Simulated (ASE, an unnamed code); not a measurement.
**What do other settings change for CuH2SeO5 (P-1) (72 atoms)?**

The cell holds 72 atoms: 8 Cu, 16 H, 8 Se and 40 O. Cell: a = 10.251 Å, b = 11.042 Å, c = 7.464 Å, α = 104.0°, β = 106.5°, γ = 97.2°. It derives from CuH2SeO5 (P-1), repeated 2×2×1. CuH2SeO5, space group P-1, structure from the Crystallography Open Database, 2 x 2 x 1 conventional cells; every coordinate displaced by a Gaussian of 0.02 Å; bonds to H set to neutron lengths (C-H 1.089, N-H 1.015, O-H 0.983, B-H 1.19 Å) where the listed ones are shorter.

Geometry: as built.

Reference run: Kohn-Sham DFT, PBE+D4, PAW (set soft_2, large core), plane waves (unnamed code), cutoff 750 eV, k-mesh 2×1×2, gaussian smearing of 0.05 eV.

| Item | Value |
| --- | --- |
| r.m.s. force component | 0.9086 eV/Å |
| spacing of highest filled and lowest empty level | 0.0409 eV |
| SCF cycles | 67 |
| time | 3.7 min on 4 threads of Arm Neoverse V1, shared host |

**Question.** The same geometry is run again with each of these changes. How far do the results move, and how long does each run take?
- support functions medium
- support functions low
- support functions medium, radius 3.36 Å
- support functions medium, radius 3.64 Å

Each row is set against the run with plane waves at 750 eV (Kohn-Sham DFT, PBE+D4, PAW (set soft_2, large core), plane waves; r.m.s. force component 0.909 eV/Å). Energies are set beside the reference only for runs with its functional, potentials and electron count. Times are for 4 threads of Arm Neoverse V1, shared host.

| run | Δ force, r.m.s. (meV/Å) | share of r.m.s. force (%) | Δ energy (meV/atom) | cycles | time | host memory (GiB) |
| --- | --- | --- | --- | --- | --- | --- |
| reference | - | - | - | 67 | 3.7 min | 5.8 |
| support functions medium | 1.90 | 0.208 | -1.00 | 40 | 7 min | 3.3 |
| support functions low | 1.94 | 0.214 | -0.969 | 48 | 7.3 min | 2.9 |
| support functions medium, radius 3.36 Å | 1.98 | 0.217 | -1.00 | 48 | 7.5 min | 3.1 |
| support functions medium, radius 3.64 Å | 1.85 | 0.204 | -1.00 | 84 | 8.1 min | 3.6 |

Among numerical settings the force difference runs from 1.9 meV/Å (support functions medium, radius 3.64 Å) to 2.0 meV/Å (support functions medium, radius 3.36 Å). At 72 atoms the fastest of the runs at a preset level, support functions medium, takes 1.9 times the time of plane waves, in 40 SCF cycles against 67. Differences between support functions and plane waves include what basis error the plane-wave run still has. As the radius goes from 3.36 to 3.64 Å, the force difference goes from 2.0 to 1.9 meV/Å, while the time lies between 7 min and 8.1 min. The main run has no spin polarisation, so moments on Cu can't form in it, and no Hubbard term.

[Hosts, paths, dates, database ids (printed as entryN), source tags and the programs' standing remarks are cut or masked in the printed files.]
